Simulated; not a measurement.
# InP (F-43m): the gap up the ladder of methods

Which level of theory is worth its cost for the gap of InP (F-43m)?

Calculated with an electronic-structure code; density functionals, hybrids and G0W0, plane waves, PAW.

This is a report of a sequence of runs, with most program output left out.

In doubt: masses and optical values from hybrid runs of this build are listed as unsure (steps 7, 8), which bears on the screening that GW takes from such a start.

## 1. Set-up

The structure is cubic, space group F-43m (No. 216). The conventional cell has a = 5.869 Å, b = 5.869 Å, c = 5.869 Å, α = 90.00°, β = 90.00°, γ = 90.00°. Nearest to In lie 4 P at 2.54 Å. Nearest to P lie 4 In at 2.54 Å. Farther neighbours are not listed.

Coordinates:

```cif
data_structure
_symmetry_space_group_name_H-M 'P 1'
_symmetry_Int_Tables_number 1
_cell_length_a 4.1498
_cell_length_b 4.1498
_cell_length_c 4.1498
_cell_angle_alpha 60.000
_cell_angle_beta 60.000
_cell_angle_gamma 60.000
_cell_volume 50.53
loop_
_atom_site_label
_atom_site_type_symbol
_atom_site_fract_x
_atom_site_fract_y
_atom_site_fract_z
_atom_site_occupancy
In1 In 0.00000 0.00000 0.00000 1
P2 P 0.25000 0.25000 0.25000 1
```

The cell and positions come from the Crystallography Open Database and are kept as given unless a step says otherwise.

## 2. PBE on the 8×8×8 mesh

Levels along a band path, at the cheap level, show where the edges lie and whether the meshes to come will hold them.

This step: DFT, PBE, plane waves, PAW; PAW set soft_1.

input.yaml

```yaml
crystal:
  lattice:
    - [0.0, 2.93435, 2.93435]
    - [2.93435, 0.0, 2.93435]
    - [2.93435, 2.93435, 0.0]
  atoms:
    - { symbol: In, position: [0.0, 0.0, 0.0] }
    - { symbol: P, position: [0.25, 0.25, 0.25] }
kpoints:
  mp_grid: { grid: [8, 8, 8] }
  band_path:
    path:
      - [[0.0, 0.0, 0.0], [-0.5, -0.5, 0.0], [-0.375, -0.375, 0.25]]
      - [[-0.375, 0.0, 0.375], [0.0, 0.0, 0.0], [0.0, 0.0, 0.5], [-0.5, -0.25, 0.25], [-0.5, -0.5, 0.0]]
    npoints: 10
hamiltonian:
  xc: pbe
  pseudopotentials: { kind: paw, paw: { folder: soft_1 } }
scf:
  occupations: { method: fermi_dirac, width: 0.02 }
  n_extra_bands: 4
output:
  eigenvalues: true
  write_density: true
  write_potential: true
  elf: true
  volumetric_format: npy
```

On the command line:

```sh
$ dft run input.yaml --threads 3 --pin off --max-ram 92160MiB --backend cuda --events-out ev --progress --plain --runs-dir out --devices 1 --max-vram 13GiB
```

Run time: 8.5 s. Hardware: 1 × NVIDIA H100 80GB HBM3 (shared by 6 runs) with 3 threads of AMD EPYC 7R13 (Zen 3), shared host; peak memory 0.89 GiB.

Numbers from this step:

```
filled bands         : 9
gap                  : 0.6922 eV
valence top at       : Γ
conduction bottom at : Γ
least direct gap     : 0.6922 eV
```

The gap is direct, at Γ.

## 3. PBE+SOC on the 8×8×8 mesh

The many-body steps leave out spin-orbit coupling, so its effect is taken from a two-component run, with twice the bands.

This step: DFT, PBE with spin-orbit coupling, plane waves, PAW; PAW set soft_1.

input.yaml

```yaml
crystal:
  lattice:
    - [0.0, 2.93435, 2.93435]
    - [2.93435, 0.0, 2.93435]
    - [2.93435, 2.93435, 0.0]
  atoms:
    - { symbol: In, position: [0.0, 0.0, 0.0] }
    - { symbol: P, position: [0.25, 0.25, 0.25] }
kpoints:
  mp_grid: { grid: [8, 8, 8] }
  band_path:
    path:
      - [0.0, 0.0, 0.0]
      - [-0.5, -0.5, 0.0]
      - [-0.375, -0.375, 0.25]
      - [-0.375, 0.0, 0.375]
      - [0.0, 0.0, 0.5]
      - [-0.5, -0.25, 0.25]
    npoints: 1
hamiltonian:
  xc: pbe
  pseudopotentials: { kind: paw_fr, paw: { folder: soft_1 } }
scf:
  occupations: { method: fermi_dirac, width: 0.02 }
  n_extra_bands: 8
magnetization:
  noncollinear: true
  spin_orbit: true
output:
  eigenvalues: true
```

The job ended after 7 s (1 × NVIDIA H100 80GB HBM3 (shared by 6 runs) with 3 threads; peak memory 0.89 GiB).

This step gave:

```yaml
gap: 0.6643 eV
valence_top_at: Γ
conduction_bottom_at: Γ
least_direct_gap: 0.6643 eV
```

The gap stands −0.03 eV against PBE.

## 4. HSE06 on the 4×4×4 mesh

The screened hybrid is the usual rung above semilocal functionals: a quarter of exact exchange, cut off beyond a few ångström.

This step: DFT, HSE06, plane waves, PAW; PAW set soft_1.

input.yaml, the sections that differ from step 3:

```yaml
kpoints:
  mp_grid: { grid: [4, 4, 4] }
  band_path:
    path:
      - [0.0, 0.0, 0.0]
      - [-0.5, -0.5, 0.0]
      - [-0.375, -0.375, 0.25]
      - [-0.375, 0.0, 0.375]
      - [0.0, 0.0, 0.5]
      - [-0.5, -0.25, 0.25]
    npoints: 1
hamiltonian:
  xc: hse06
  pseudopotentials: { kind: paw, paw: { folder: soft_1 } }
scf:
  occupations: { method: fixed }
  n_extra_bands: 4
# crystal, output: as in step 3
# magnetization: removed
```

Run time: 14 s. Hardware: 1 × NVIDIA H100 80GB HBM3 (shared by 6 runs) with 3 threads; peak memory 1 GiB.

Numbers from this step:

```
gap                  : 1.509 eV
valence top at       : Γ
conduction bottom at : Γ
least direct gap     : 1.509 eV
```

The gap stands +0.82 eV against PBE.

## 5. HSE06+SOC on the 4×4×4 mesh

This step: DFT, HSE06 with spin-orbit coupling, plane waves, PAW; PAW set soft_1.

input.yaml, the sections that differ from step 4:

```yaml
hamiltonian:
  xc: hse06
  pseudopotentials: { kind: paw_fr, paw: { folder: soft_1 } }
scf:
  occupations: { method: fermi_dirac, width: 0.02 }
  n_extra_bands: 8
magnetization:
  noncollinear: true
  spin_orbit: true
# crystal, kpoints, output: as in step 4
```

Run time: 15 s. Hardware: 1 × NVIDIA H100 80GB HBM3 (shared by 6 runs) with 3 threads; peak memory 1.3 GiB; 23 s of CPU time.

This step gave:

```
gap                  : 1.474 eV
valence top at       : Γ
conduction bottom at : Γ
least direct gap     : 1.474 eV
```

The gap stands −0.04 eV against HSE06.

## 6. G0W0@PBE, 8×8×8 mesh, 849 empty bands, screening to 380 eV, hard PAW files

G0W0 replaces the xc potential by the self-energy, built once from these orbitals. Only a window of levels is corrected, while the sums run over the empty bands that the input names. This step takes hard PAW files.

This step: G0W0 on PBE, plane waves, PAW.

input.yaml

```yaml
crystal:
  lattice:
    - [0.0, 2.93435, 2.93435]
    - [2.93435, 0.0, 2.93435]
    - [2.93435, 2.93435, 0.0]
  atoms:
    - { symbol: In, position: [0.0, 0.0, 0.0] }
    - { symbol: P, position: [0.25, 0.25, 0.25] }
kpoints:
  mp_grid: { grid: [8, 8, 8] }
hamiltonian:
  xc: pbe
  pseudopotentials: { kind: paw, source: dft }
scf:
  occupations: { method: fixed }
gw:
  n_empty_bands: 849
  ecut_chi: 380
  qp_bands: [v2, c2]
  qp_kpoints: band_edges
  screening: { model: contour_deformation }
```

Wall time 7.8 min (1 × NVIDIA H100 80GB HBM3 (shared by 6 runs) with 3 threads); peak memory 6.8 GiB.

Numbers from this step:

```yaml
bands_summed: 862
rpa_eps_infinity_on_this_mesh_eigenvalues: 14.25, 14.25, 14.25
plane_waves_in_the_screening_matrix: 869
g0w0_gap_on_the_mesh: 1.193 eV
k_of_the_valence_top: 0, 0, 0
k_of_the_conduction_bottom: 0, 0, 0
starting_gap_on_the_mesh: 0.6931 eV
least_direct_g0w0_gap_on_the_computed_points: 1.193 eV
```

The gap on the mesh goes from 0.69 eV to 1.19 eV, a correction of +0.50 eV. The program marks an edge row as in doubt. Between the two edge states, bare exchange in place of the xc potential would open the gap by 5.07 eV, and correlation takes back 4.57 eV.

## 7. G0W0@HSE06, 8×8×8 mesh, 453 empty bands, screening to 250 eV, hard PAW files

One-shot GW remembers its start. Another functional's orbitals and levels show by how much. Bands and cutoff are not those of the step before, so part of the change comes from them.

This step: G0W0 on HSE06, plane waves, PAW.

Edit input.yaml of step 6 so:

```diff
@@ -11,3 +11,3 @@
 hamiltonian:
-  xc: pbe
+  xc: hse06
   pseudopotentials: { kind: paw, source: dft }
@@ -16,4 +16,4 @@
 gw:
-  n_empty_bands: 849
-  ecut_chi: 380
+  n_empty_bands: 453
+  ecut_chi: 250
   qp_bands: [v2, c2]
```

The job ended after 4.7 min (1 × NVIDIA H100 80GB HBM3 (shared by 6 runs) with 3 threads; peak memory 7.4 GiB).

Numbers from this step:

| Property | Result |
| --- | --- |
| bands summed | 466 |
| RPA ε∞ on this mesh (eigenvalues) | 8.119, 8.119, 8.119 |
| plane waves in the screening matrix | 459 |
| G0W0 gap on the mesh | 1.613 eV |
| k of the valence top | 0, 0, 0 |
| k of the conduction bottom | 0, 0, 0 |
| starting gap on the mesh | 1.465 eV |
| least direct G0W0 gap on the computed points | 1.613 eV |

Against the run with 8×8×8 mesh, 849 empty bands, screening to 380 eV, hard PAW files on PBE, the gap moves by +0.42 eV, while the start moved by +0.77 eV.

## 8. G0W0@PBE0, 8×8×8 mesh, 453 empty bands, screening to 250 eV, hard PAW files

This step: G0W0 on PBE0, plane waves, PAW.

Edit input.yaml of step 7 so:

```diff
@@ -11,3 +11,3 @@
 hamiltonian:
-  xc: hse06
+  xc: pbe0
   pseudopotentials: { kind: paw, source: dft }
```

Run time: 4.7 min. Hardware: 1 × NVIDIA H100 80GB HBM3 (shared by 6 runs) with 3 threads; peak memory 7.3 GiB; 8.9 min of CPU time.

Numbers from this step:

```yaml
bands_summed: 466
rpa_eps_infinity_on_this_mesh_eigenvalues: 6.927, 6.927, 6.927
plane_waves_in_the_screening_matrix: 459
g0w0_gap_on_the_mesh: 1.773 eV
k_of_the_valence_top: 0, 0, 0
k_of_the_conduction_bottom: 0, 0, 0
starting_gap_on_the_mesh: 2.050 eV
least_direct_g0w0_gap_on_the_computed_points: 1.773 eV
```

Against the run with 8×8×8 mesh, 453 empty bands, screening to 250 eV, hard PAW files on HSE06, the gap moves by +0.16 eV, while the start moved by +0.59 eV.

## 9. G0W0@LDA, 8×8×8 mesh, 453 empty bands, screening to 250 eV, hard PAW files

This step: G0W0 on LDA, plane waves, PAW.

Edit input.yaml of step 8 so:

```diff
@@ -11,3 +11,3 @@
 hamiltonian:
-  xc: pbe0
+  xc: lda
   pseudopotentials: { kind: paw, source: dft }
```

Elapsed: 3 min, on 1 × NVIDIA H100 80GB HBM3 (shared by 6 runs) with 3 threads; peak memory 3.1 GiB.

Numbers from this step:

```
bands summed                                 : 466
RPA ε∞ on this mesh (eigenvalues)            : 24.86, 24.86, 24.86
plane waves in the screening matrix          : 459
G0W0 gap on the mesh                         : 1.070 eV
k of the valence top                         : 0, 0, 0
k of the conduction bottom                   : 0, 0, 0
starting gap on the mesh                     : 0.4600 eV
least direct G0W0 gap on the computed points : 1.070 eV
```

Against the run with 8×8×8 mesh, 453 empty bands, screening to 250 eV, hard PAW files on PBE0, the gap moves by −0.70 eV, while the start moved by −1.59 eV.

## 10. Gap and cost by level

Times are wall times on 1 × NVIDIA H100 80GB HBM3 (shared by 6 runs) with 3 threads of AMD EPYC 7R13 (Zen 3), shared host. The host was busy with other work, so they are no guide to cost. G0W0 rows are gaps on the mesh, lowered by the amount that the mesh misses the start's edges, a rough step that assumes the same correction there, and left as they are where G0W0 moved an edge; those marked * are gaps on the mesh alone. Each GW time includes its own self-consistent start, and the row with a band path holds that path's cost.

| level | mesh | empty bands, cutoff | gap (eV) | least direct gap (eV) | time |
| --- | --- | --- | --- | --- | --- |
| PBE | 8×8×8 | - | 0.69 | 0.69 | 8.5 s |
| PBE+SOC | 8×8×8 | - | 0.66 | 0.66 | 7 s |
| HSE06 | 4×4×4 | - | 1.51 | 1.51 | 14 s |
| HSE06+SOC | 4×4×4 | - | 1.47 | 1.47 | 15 s |
| G0W0@PBE | 8×8×8 | 849, 380 eV | 1.19 | - | 7.8 min |
| G0W0@HSE06 | 8×8×8 | 453, 250 eV | 1.61 | - | 4.7 min |
| G0W0@PBE0* | 8×8×8 | 453, 250 eV | 1.77 | - | 4.7 min |
| G0W0@LDA* | 8×8×8 | 453, 250 eV | 1.07 | - | 3 min |

## 11. What came out

```json
{
 "PBE": "0.69 eV",
 "PBE+SOC": "0.66 eV",
 "HSE06": "1.51 eV",
 "HSE06+SOC": "1.47 eV",
 "G0W0@PBE": "1.19 eV (862 bands)",
 "G0W0@HSE06": "1.61 eV (466 bands)",
 "G0W0@PBE0": "1.77 eV (466 bands, on the mesh alone)",
 "G0W0@LDA": "1.07 eV (466 bands, on the mesh alone)",
 "how G0W0 is read": "gap on the mesh, lowered by the amount that the mesh misses the start's edges, a rough step that assumes the same correction there",
 "known limits": "not at the basis limit; no spin-orbit coupling; coarse k mesh"
}
```

In words: No functional comes within 0.25 eV of G0W0@PBE. Of the functionals, HSE06 lies nearest G0W0@PBE (+0.32 eV), at 0.029 times its time. The G0W0 values span 0.70 eV over their starting points, which themselves span 1.59 eV. Spin-orbit coupling changes the PBE gap by −0.03 eV; only rows marked SOC hold it. The G0W0 rows differ in bands and cutoff, so their differences hold a basis part of either sign. Bands and cutoff are finite, so the gap is not at the basis limit. The miss can reach some tenths of an eV and take either sign; the mesh is an error of its own. The 8×8×8 mesh is coarse for this cell (its supercell is 33 Å along the shortest edge). The RPA ε∞ on it, from the LDA start, is 24.86; such meshes misread the long-range screening, most where the gap is narrow. The program warns that the mesh is coarse for exact exchange, which bears on the hybrid start's gap. The program marks a band-edge row as in doubt, so the gap is less sure than its digits.

[Paths, hosts, dates, memory and timing lines, banners, echoed tables and standing remarks are left out of the program output.]

[Logs are printed without paths, hosts, clocks, repeated set-up lines and the standing remarks that a program may print on its own settings, such as how far it seeks lower states.]

[Runs of the session that timed out or met a known fault of the program may be left out.]

[Cells called generated may have been cut or substituted from an entry of the Crystallography Open Database or the Materials Project.]

[Hosts, paths, dates, database ids (printed as entryN), source tags and the programs' standing remarks are cut or masked in the printed files.]
